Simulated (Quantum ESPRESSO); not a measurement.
# Near-edge structure at the Dy L₃ edge of DyZn (P4/mmm)

What does one-electron theory with a core hole give for the Dy L₃ edge of DyZn (P4/mmm)?

Method: X-ray absorption near-edge structure, plane-wave PAW LDA, one-electron final states by a Lanczos continued fraction, without spin-orbit coupling, in Quantum ESPRESSO 7.5.

### Step 1. Starting point

It takes space group P4/mmm (No. 123, tetragonal). Conventional cell: a = 3.568 Å, b = 3.568 Å, c = 3.545 Å, α = 90.00°, β = 90.00°, γ = 90.00°. Nearest to Dy lie 8 Zn at 3.08 Å. Nearest to Zn lie 8 Dy at 3.08 Å. Farther neighbours are not listed.

### Step 2. Ground state of the crystal

The ground state comes first: it tells whether the system has a gap, which decides how the excited electron is treated.

The PAW data sets are made with ld1.x, with reconstruction data.

scf.in

```
&control
   calculation='scf', prefix='x', pseudo_dir='../pp', outdir='tmp', tprnfor=.true.
/
&system
   ibrav=0, nat=2, ntyp=2, nbnd=16
   ecutwfc=44, ecutrho=310
   occupations='smearing', smearing='mv', degauss=0.015
/
&electrons
   conv_thr=2.0e-08, electron_maxstep=120
   mixing_beta=0.5
/
ATOMIC_SPECIES
Dy3 1.0 Dy.lda-spdn-kjpaw.UPF
Zn 1.0 Zn.lda-dn-kjpaw.UPF
CELL_PARAMETERS angstrom
  3.56800000 0.00000000 0.00000000
  0.00000000 3.56800000 0.00000000
  0.00000000 0.00000000 3.54500000
ATOMIC_POSITIONS crystal
Dy3  0.00000000 0.00000000 0.00000000
Zn   0.50000000 0.50000000 0.50000000
K_POINTS automatic
8 8 8 0 0 0
```

Launch:

```sh
> OMP_NUM_THREADS=1 mpirun --oversubscribe --bind-to none -np 4 pw.x -nk 4 -in scf.in > scf.out
```

Output:

```text
     [... banner and references ...]
using ibrav=0 with symmetry is DISCOURAGED, use correct ibrav instead

     G-vector sticks info
     --------------------

     Using Slab Decomposition

     bravais-lattice index     =            0
     lattice parameter (alat)  =       6.7425  a.u.
     unit-cell volume          =     304.5528 (a.u.)^3
     number of atoms/cell      =            2
     number of atomic types    =            2
     number of electrons       =        23.00
     number of Kohn-Sham states=           16
     kinetic-energy cutoff     =      44.0000  Ry
     charge density cutoff     =     310.0000  Ry
     scf convergence threshold =      2.0E-08
     mixing beta               =       0.5000
     number of iterations used =            8  plain     mixing
     Exchange-correlation= SLA  PZ   NOGX NOGC
                           (   1   1   0   0   0   0   0)

     celldm(1)=   6.742543  celldm(2)=   0.000000  celldm(3)=   0.000000
     celldm(4)=   0.000000  celldm(5)=   0.000000  celldm(6)=   0.000000

     crystal axes: (cart. coord. in units of alat)
               a(1) = (   1.000000   0.000000   0.000000 )
               a(2) = (   0.000000   1.000000   0.000000 )
               a(3) = (   0.000000   0.000000   0.993554 )

     reciprocal axes: (cart. coord. in units 2 pi/alat)
               b(1) = (  1.000000  0.000000  0.000000 )
               b(2) = (  0.000000  1.000000  0.000000 )
               b(3) = (  0.000000  0.000000  1.006488 )

     PseudoPot. #1 for Dy:     Pseudo is Projector augmented-wave + core cor, Zval = 11.0

     PseudoPot. #2 for Zn:     Pseudo is Projector augmented-wave + core cor, Zval = 12.0

     atomic species   valence    mass     pseudopotential
     Dy3              11.00     1.00000     Dy( 1.00)
     Zn               12.00     1.00000     Zn( 1.00)

     16 Sym. Ops., with inversion, found

   Cartesian axes

     site n.     atom                  positions (alat units)
         1        Dy3    tau(   1) = (   0.0000000   0.0000000   0.0000000  )
         2        Zn     tau(   2) = (   0.5000000   0.5000000   0.4967769  )

     number of k points=    75  Marzari-Vanderbilt smearing, width (Ry)=  0.0150
                       cart. coord. in units 2pi/alat
        k(    1) = (   0.0000000   0.0000000   0.0000000), wk =   0.0039062
        k(    2) = (   0.0000000   0.0000000   0.1258110), wk =   0.0078125
        k(    3) = (   0.0000000   0.0000000   0.2516220), wk =   0.0078125
        k(    4) = (   0.0000000   0.0000000   0.3774330), wk =   0.0078125
        k(    5) = (   0.0000000   0.0000000  -0.5032440), wk =   0.0039062
[...]
k(   73) = (  -0.5000000  -0.5000000   0.2516220), wk =   0.0078125
        k(   74) = (  -0.5000000  -0.5000000   0.3774330), wk =   0.0078125
        k(   75) = (  -0.5000000  -0.5000000  -0.5032440), wk =   0.0039062

     Dense  grid:    28097 G-vectors     FFT dimensions: (  40,  40,  40)

     Smooth grid:    11997 G-vectors     FFT dimensions: (  30,  30,  30)

     Initial potential from superposition of free atoms

     starting charge      22.9807, renormalised to      23.0000
     Starting wfcs are   22 randomized atomic wfcs
     Checking if some PAW data can be deallocated...

     per-process dynamical memory:    44.8 Mb

     Self-consistent Calculation

     iteration #  1     ecut=    44.00 Ry     beta= 0.50
     Davidson diagonalization with overlap
     ethr =  1.00E-02,  avg # of iterations =  2.1

     Threshold (ethr) on eigenvalues was too large:
     Diagonalizing with lowered threshold

     Davidson diagonalization with overlap
     ethr =  7.28E-05,  avg # of iterations =  4.1

     total energy              =    -809.91375819 Ry
     estimated scf accuracy    <       0.01686644 Ry

     iteration #  2     ecut=    44.00 Ry     beta= 0.50
     Davidson diagonalization with overlap
[...]
3.6414   3.6414  10.4395  10.4447  15.1483  15.1934  15.1935  15.2661

          k = 0.0000 0.0000 0.1258 (  1474 PWs)   bands (ev):

   -36.9820 -12.6681 -12.6124 -12.6124   3.4548   3.4691   3.5318   3.6371
     3.6371   3.6414  10.4087  10.5040  13.9089  13.9090  14.6401  15.1703

          k = 0.0000 0.0000 0.2516 (  1498 PWs)   bands (ev):

   -36.9753 -12.8099 -12.6002 -12.6002   3.4804   3.5412   3.6265   3.6265
[...]
k = 0.0000 0.0000 0.3774 (  1494 PWs)   bands (ev):

[...]
k = 0.0000 0.0000-0.5032 (  1502 PWs)   bands (ev):

[...]
k = 0.0000 0.1250 0.0000 (  1482 PWs)   bands (ev):

[...]
k = 0.0000 0.1250-0.5032 (  1494 PWs)   bands (ev):

[...]
k = 0.0000 0.2500-0.5032 (  1514 PWs)   bands (ev):

[...]
k = 0.0000 0.3750-0.5032 (  1508 PWs)   bands (ev):

[...]
k = 0.0000-0.5000 0.0000 (  1502 PWs)   bands (ev):

[...]
k = 0.0000-0.5000 0.1258 (  1492 PWs)   bands (ev):

[...]
k = 0.0000-0.5000 0.2516 (  1510 PWs)   bands (ev):

[...]
k = 0.0000-0.5000 0.3774 (  1510 PWs)   bands (ev):

[...]
k = 0.0000-0.5000-0.5032 (  1508 PWs)   bands (ev):

[...]
k = 0.1250 0.1250-0.5032 (  1498 PWs)   bands (ev):

[...]
k = 0.1250 0.2500-0.5032 (  1506 PWs)   bands (ev):

[...]
k = 0.1250 0.3750-0.5032 (  1506 PWs)   bands (ev):

[...]
k = 0.1250-0.5000 0.0000 (  1492 PWs)   bands (ev):

[...]
k = 0.1250-0.5000-0.5032 (  1508 PWs)   bands (ev):

[...]
k = 0.2500 0.2500-0.5032 (  1508 PWs)   bands (ev):

[...]
k = 0.2500 0.3750-0.5032 (  1502 PWs)   bands (ev):

[...]
k = 0.2500-0.5000-0.5032 (  1504 PWs)   bands (ev):

[...]
k = 0.3750 0.3750 0.1258 (  1500 PWs)   bands (ev):

[...]
k = 0.3750 0.3750 0.2516 (  1496 PWs)   bands (ev):

[...]
k = 0.3750 0.3750 0.3774 (  1497 PWs)   bands (ev):

[...]
k = 0.3750 0.3750-0.5032 (  1504 PWs)   bands (ev):

[...]
k = 0.3750-0.5000 0.1258 (  1508 PWs)   bands (ev):

[...]
k = 0.3750-0.5000 0.2516 (  1502 PWs)   bands (ev):

[...]
k = 0.3750-0.5000 0.3774 (  1504 PWs)   bands (ev):

[...]
k = 0.3750-0.5000-0.5032 (  1504 PWs)   bands (ev):

[...]
k =-0.5000-0.5000 0.0000 (  1500 PWs)   bands (ev):

[...]
k =-0.5000-0.5000 0.1258 (  1516 PWs)   bands (ev):

[...]
k =-0.5000-0.5000 0.2516 (  1504 PWs)   bands (ev):

[...]
k =-0.5000-0.5000 0.3774 (  1512 PWs)   bands (ev):

[...]
3.7879   7.8250   8.7659   8.7659  11.0204  14.2044  15.7685  15.7685

          k =-0.5000-0.5000-0.5032 (  1472 PWs)   bands (ev):

   -36.9315 -12.9001 -12.8855 -12.8855   3.5538   3.5538   3.5558   3.7887
     3.7918   8.5575   8.5575   8.5716   9.8873  16.1165  16.1166  16.1419

     the Fermi energy is    10.5842 ev

!    total energy              =    -809.91656858 Ry
     total all-electron energy =    -27885.582607 Ry
     estimated scf accuracy    <          4.7E-10 Ry
     smearing contrib. (-TS)   =      -0.00119357 Ry
     internal energy E=F+TS    =    -809.91537501 Ry

     The total energy is F=E-TS. E is the sum of the following terms:
     one-electron contribution =     -81.87708949 Ry
     hartree contribution      =      62.00684258 Ry
     xc contribution           =    -107.58164833 Ry
     ewald contribution        =    -143.22097809 Ry
     one-center paw contrib.   =    -539.24250168 Ry

     convergence has been achieved in   8 iterations

     Forces acting on atoms (cartesian axes, Ry/au):

     atom    1 type  1   force =     0.00000000    0.00000000    0.00000000
     atom    2 type  2   force =     0.00000000    0.00000000    0.00000000

     Total force =     0.000000     Total SCF correction =     0.000000

     XML data file, charge density, pseudopotentials, collected wavefunctions

=------------------------------------------------------------------------------=
   JOB DONE.
=------------------------------------------------------------------------------=
```

Elapsed: 3.9 s, on 4 MPI ranks of AMD EPYC 9R45, shared host; peak memory 0.09 GiB.

Absorbing atoms carry a label of their own (element plus a letter or digit), as the spectrum program needs them as separate species.

The mesh shows no gap, so the system is treated as a metal and the core electron is put at the Fermi level (neutral cell).

### Step 3. Spectrum without a core hole, Dy atom 1

This cheap baseline ignores the attraction of the hole: it shows the absorber's empty states as they are in the ground state.

The absorber has 8 Zn at 3.08 Å, 2 Dy at 3.54 Å and 4 Dy at 3.57 Å (cube and octahedron, as in bcc, site symmetry 4/mmm).

xspectra.in

```
&input_xspectra
   calculation='xanes_dipole', edge='L3'
   prefix='x', outdir='tmp', xiabs=1, xe0=10.5842
   xonly_plot=.false., x_save_file='xanes.sav'
   xniter=3000, xcheck_conv=20, xerror=0.005
   xcoordcrys=.false., xepsilon(1)=1, xepsilon(2)=0, xepsilon(3)=0
/
&plot
   xnepoint=501, xemin=-10, xemax=70, terminator=.true., cut_occ_states=.true.
   xgamma=0.4
/
&pseudos
   filecore='../Dy.wfc'
/
&cut_occ
   cut_desmooth=0.1, cut_stepl=0.05, cut_stepu=0.05, cut_ierror=1e-5
/
7 7 7 0 0 0
```

Launch:

```sh
> OMP_NUM_THREADS=1 mpirun --oversubscribe --bind-to none -np 4 xspectra.x -nk 4 -in xspectra.in > xspectra.out
```

Output:

```text
     [... banner and references ...]
Reading input_file

     calculation: xanes_dipole

     xepsilon  [cartesian coordinates]:   1.000000   0.000000   0.000000

     xonly_plot: FALSE
        => complete calculation: Lanczos + spectrum plot

     filecore (core-wavefunction file): ../Dy.wfc

     main plot parameters:
        cut_occ_states: TRUE
        gamma_mode:  constant
        -> using xgamma [eV]:  0.40
        xemin [eV]: -10.00
        xemax [eV]:  70.00
        xnepoint:  501
        xe0 [eV]:  10.584200 (energy zero read in input file)

[...]
Results of STEP 1 successfully written in x_save_file
     x_save_file name:
     ->  xanes.sav
     x_save_file version:  2

     ... End STEP 1 ...

     ... Begin STEP 2 ...

     The spectrum is calculated using the following parameters:
        xe0 [eV]:   10.5842
        the occupied states are elimintate from the spectrum
        xemin [eV]: -10.00
        xemax [eV]:  70.00
        xnepoint:  501
        constant broadening parameter [eV]:    0.400
        Core level energy [eV]:  -7790.
         (from electron binding energy of neutral atoms in X-ray data booklet)

     Cross-section successfully written in xanes.dat

     ... End STEP 2 ...

                                END JOB XSpectra
```

Wall time 59 s (4 MPI ranks); peak memory 0.1 GiB; 3.9 min of CPU time.

The core hole lives too briefly for so narrow a line (tabulated full width 4.2 eV). The run keeps xgamma small, and the tables are broadened afterwards: Lorentzian half width 2.08 eV (not a setting of the program: the run's 0.4 eV curve was folded afterwards with a further Lorentzian).

The Dy L₃ spectrum, Dy atom 1, no core hole (energy from the energy zero of the input (xe0, at the border of filled and empty states); intensity scaled to a mean of 1 over the first 20 eV; folded afterwards to Lorentzian half width 2.08 eV; the points at xe0, where the cut of filled states can leave a spike, are interpolated):

| E (eV) | intensity |
| --- | --- |
| -2.0 | 0.33 |
| -1.5 | 0.40 |
| -1.0 | 0.48 |
| -0.5 | 0.57 |
| 0.0 | 0.69 |
| 0.5 | 0.81 |
| 1.0 | 0.93 |
| 1.5 | 1.04 |
| 2.0 | 1.14 |
| 2.5 | 1.21 |
| 3.0 | 1.26 |
| 3.5 | 1.29 |
| 4.0 | 1.32 |
| 4.5 | 1.34 |
| 5.0 | 1.36 |
| 5.5 | 1.39 |
| 6.0 | 1.39 |
| 6.5 | 1.38 |
| 7.0 | 1.34 |
| 7.5 | 1.29 |
| 8.0 | 1.24 |
| 8.5 | 1.20 |
| 9.0 | 1.16 |
| 9.5 | 1.11 |
| 10.0 | 1.06 |
| 10.5 | 1.01 |
| 11.0 | 0.95 |
| 11.5 | 0.89 |
| 12.0 | 0.84 |
| 12.5 | 0.79 |
| 13.0 | 0.76 |
| 13.5 | 0.73 |
| 14.0 | 0.71 |
| 14.5 | 0.70 |
| 15.0 | 0.70 |
| 15.5 | 0.71 |
| 16.0 | 0.72 |
| 16.5 | 0.73 |
| 17.0 | 0.75 |
| 17.5 | 0.77 |
| 18.0 | 0.79 |
| 18.5 | 0.81 |
| 19.0 | 0.81 |
| 19.5 | 0.81 |
| 20.0 | 0.80 |
| 20.5 | 0.78 |
| 21.0 | 0.77 |
| 21.5 | 0.75 |
| 22.0 | 0.73 |
| 22.5 | 0.72 |
| 23.0 | 0.73 |
| 23.5 | 0.73 |
| 24.0 | 0.74 |
| 24.5 | 0.75 |
| 25.0 | 0.75 |
| 25.5 | 0.75 |
| 26.0 | 0.74 |
| 26.5 | 0.74 |
| 27.0 | 0.75 |
| 27.5 | 0.75 |
| 28.0 | 0.75 |
| 28.5 | 0.74 |
| 29.0 | 0.73 |
| 29.5 | 0.73 |
| 30.0 | 0.72 |
| 30.5 | 0.73 |
| 31.0 | 0.73 |
| 31.5 | 0.74 |
| 32.0 | 0.75 |

Main maxima below 30 eV (height): 6.0 eV (1.39) and 19.1 eV (0.81). At an L edge the dipole rule selects empty d (and weakly s) states on the absorber, and the strong line at the onset measures the empty part of its d band.

### Step 4. Supercell without a hole, the energy reference

The photon energy needs a difference of total energies, so the cell and mesh of the coming hole run are first run without a hole.

scf.in

```
&control
   calculation='scf', prefix='x', pseudo_dir='../pp', outdir='tmp', tprnfor=.true.
/
&system
   ibrav=0, nat=8, ntyp=2, nbnd=57
   ecutwfc=44, ecutrho=310
   occupations='smearing', smearing='mv', degauss=0.015
/
&electrons
   conv_thr=8.0e-08, electron_maxstep=120
   mixing_beta=0.5
/
ATOMIC_SPECIES
Dy 1.0 Dy.lda-spdn-kjpaw.UPF
Zn 1.0 Zn.lda-dn-kjpaw.UPF
CELL_PARAMETERS angstrom
  -3.56800000 -3.56800000 -3.54500000
  3.56800000 3.56800000 -3.54500000
  3.56800000 -3.56800000 -3.54500000
ATOMIC_POSITIONS crystal
Dy   0.00000000 0.00000000 0.00000000
Dy   0.50000000 0.50000000 0.00000000
Dy   0.50000000 0.00000000 0.50000000
Dy   0.00000000 0.50000000 0.50000000
Zn   0.50000000 0.00000000 0.00000000
Zn   0.00000000 0.50000000 0.00000000
Zn   0.00000000 0.00000000 0.50000000
Zn   0.50000000 0.50000000 0.50000000
K_POINTS automatic
5 5 5 0 0 0
```

Launch:

```sh
> OMP_NUM_THREADS=1 mpirun --oversubscribe --bind-to none -np 4 pw.x -nk 4 -in scf.in > scf.out
```

Output:

```text
     [... banner and references ...]
[banner, memory and clock lines left out]
Found identity + ( -0.5000 -0.5000  0.0000) symmetry
     This is a supercell, fractional translations are disabled
     using ibrav=0 with symmetry is DISCOURAGED, use correct ibrav instead

     G-vector sticks info

     bravais-lattice index     =            0
     lattice parameter (alat)  =      11.6534  a.u.
     unit-cell volume          =    1218.2110 (a.u.)^3
[...]
atom    1 type  1   force =     0.00000000   -0.00000000    0.00000000
     atom    2 type  1   force =    -0.00000000    0.00000000   -0.00000000
     atom    3 type  1   force =     0.00000000   -0.00000000   -0.00000000
[...]
atom    7 type  2   force =    -0.00000000    0.00000000   -0.00000000
     atom    8 type  2   force =     0.00000000    0.00000000    0.00000000

     Total force =     0.000000     Total SCF correction =     0.000000

     XML data file, charge density, pseudopotentials, collected wavefunctions
[key lines of the parts left out:]
!    total energy              =   -3239.66508621 Ry
the Fermi energy is    10.5767 ev
convergence has been achieved in   9 iterations
```

It took 18 s on 4 MPI ranks; peak memory 0.24 GiB; 72 s of CPU time.

Reference energy: -1517610.702 eV with the cores included.

### Step 5. The atom with a core hole

The final state has one core electron fewer, so a PAW data set is made for an atom with that hole.

Dy.lda-spdn-kjpaw-2pch.ld1.in

```
&input
   title='Dy', zed=66., rel=1, iswitch=3, dft='PZ',
   config='1s2 2s2 2p5 3s2 3p6 3d10 4s2 4p6 4d10 5s2 5p6 4f9.0 5d2 6s1.5 6p0.5'
/
&inputp
   file_pseudopw='Dy.lda-spdn-kjpaw-2pch.UPF', author='',
   lpaw=.true.,
   pseudotype=3,
   lloc=-1,
   rcloc=2.0,
   which_augfun='PSQ',
   rmatch_augfun_nc=.true.,
   nlcc=.true.,
   new_core_ps=.true.,
   rcore=1.1,
   tm=.true.,
   zval=12,
   lgipaw_reconstruction=.true., use_paw_as_gipaw=.true.
/
6
5S  1  0  2.00  0.00  1.20  1.70  0.0
6S  2  0  1.50  0.00  1.20  1.70  0.0
5P  2  1  6.00  0.00  1.20  1.70  0.0
6P  3  1  0.50  0.00  1.20  1.70  0.0
5D  3  2  2.00  0.00  1.20  2.00  0.0
5D  3  2  0.00  2.00  1.20  2.00  0.0
```

Launch:

```sh
> ld1.x < Dy.lda-spdn-kjpaw-2pch.ld1.in > Dy.lda-spdn-kjpaw-2pch.ld1.out
```

Output:

```text
     [... banner and references ...]
PAW data will be used for GIPAW calculation
     --------------------------- All-electron run ----------------------------

     Dy
     scalar relativistic calculation

     atomic number is 66.00
     dft =PZ   lsd =0 sic =0 latt =0  beta=0.20 tr2=1.0E-14
     Exchange-correlation= PZ
                           (   1   1   0   0   0   0   0)
     mesh =1265 r(mesh) = 100.51885 a.u. xmin = -7.00 dx = 0.01250
     1 Ry =  13.60569312 eV, c = 137.03599908

     n l     nl                  e(Ry)          e(Ha)          e(eV)
     1 0     1S 1( 2.00)     -3962.1868     -1981.0934    -53908.2982
     2 0     2S 1( 2.00)      -669.4787      -334.7393     -9108.7215
     2 1     2P 1( 5.00)      -597.0484      -298.5242     -8123.2567
[...]
3 2     3D 1(10.00)       -99.8018       -49.9009     -1357.8728
[...]
4 2     4D 1(10.00)       -12.8776        -6.4388      -175.2090
[...]
final scf error:  6.4E-16 reached in  34 iterations

     Etot =  -23709.368874 Ry,  -11854.684437 Ha, -322582.397040 eV

     Ekin =   25593.515638 Ry,   12796.757819 Ha,  348217.519714 eV
     Encl =  -57994.544898 Ry,  -28997.272449 Ha, -789055.980683 eV
     Eh   =    9186.159202 Ry,    4593.079601 Ha,  124984.063088 eV
     Exc  =    -494.498817 Ry,    -247.249409 Ha,   -6727.999158 eV

     normalization and overlap integrals

     s(1S/1S) =  1.000000  <r> =   0.0211  <r2> =    0.0006  r(max) =   0.0134
     s(1S/2S) = -0.024697
     s(1S/3S) = -0.010785
     s(1S/4S) = -0.005231
[...]
s(2S/2S) =  1.000000  <r> =   0.0894  <r2> =    0.0094  r(max) =   0.0760
[...]
normalization and overlap integrals

[...]
s(3D/3D) =  1.000000  <r> =   0.2082  <r2> =    0.0509  r(max) =   0.1691
     s(3D/4D) = -0.001406
     s(3D/5D) = -0.000313
[...]
s(4S/6S) = -0.000189
[...]
s(4P/6P) = -0.000115
     s(4D/4D) =  1.000000  <r> =   0.5921  <r2> =    0.4065  r(max) =   0.5209
     s(4D/5D) = -0.000234
     s(5S/5S) =  1.000000  <r> =   1.2501  <r2> =    1.7578  r(max) =   1.1167
     s(5S/6S) = -0.000101
     s(5P/5P) =  1.000000  <r> =   1.4561  <r2> =    2.4091  r(max) =   1.2653
     s(5P/6P) = -0.000057
     s(4F/4F) =  1.000000  <r> =   0.7487  <r2> =    0.7183  r(max) =   0.5081
     s(5D/5D) =  1.000000  <r> =   2.4422  <r2> =    7.2796  r(max) =   1.7733
     s(6S/6S) =  1.000000  <r> =   3.6490  <r2> =   15.1480  r(max) =   3.0736
     s(6P/6P) =  1.000000  <r> =   5.1493  <r2> =   30.6229  r(max) =   4.2011

     ------------------------ End of All-electron run ------------------------

     ---------------------- Testing the pseudopotential ----------------------

     Dy
     scalar relativistic calculation

     atomic number is 66.00   valence charge is 12.00
     dft = SLA  PZ   NOGX NOGC   lsd =0 sic =0 latt =0  beta=0.20 tr2=1.0E-14
     mesh =1265 r(mesh) = 100.51885 xmin = -7.00 dx = 0.01250

     n l     nl             e AE (Ry)        e PS (Ry)    De AE-PS (Ry)
[...]
3 1     6P   1( 0.50)       -0.13239       -0.13239       -0.00000
     3 2     5D   1( 2.00)       -0.30414       -0.30413       -0.00001

     eps = 5.8E-16  iter =  6

     Etot =  -23709.368874 Ry,  -11854.684437 Ha, -322582.397040 eV
     Etotps =  -568.708159 Ry,    -284.354079 Ha,   -7737.668686 eV

     Ekin =     172.690057 Ry,      86.345029 Ha,    2349.567927 eV
     Encl =    -316.485525 Ry,    -158.242762 Ha,   -4306.004928 eV
     Ehrt =      69.586240 Ry,      34.793120 Ha,     946.769021 eV
     Ecxc =    -494.498931 Ry,    -247.249466 Ha,   -6728.000705 eV
     (Ecc =     -44.265468 Ry,     -22.132734 Ha,    -602.262379 eV)

     ---------------------- End of pseudopotential test ----------------------
```

Wall time 0.91 s (1 MPI rank); peak memory 0.13 GiB.

(Continued in part 2 of 3.)

[Banner, clock and machine lines of the logs are left out without a mark of their own.]

[Logs are printed without paths, hosts, clocks, repeated set-up lines and the standing remarks that a program may print on its own settings, such as how far it seeks lower states.]

[Hosts, paths, dates, database ids (printed as entryN), source tags and the programs' standing remarks are cut or masked in the printed files.]

[Lists of maxima count a maximum above −3 eV only where it reaches 4 % of the highest in the window and stands out from its surroundings by 2 % of it (1.5 % where it reaches 55 %); shoulders and weaker maxima are passed over, and of the rest the first, up to two pre-edge ones and the few strongest are named.]
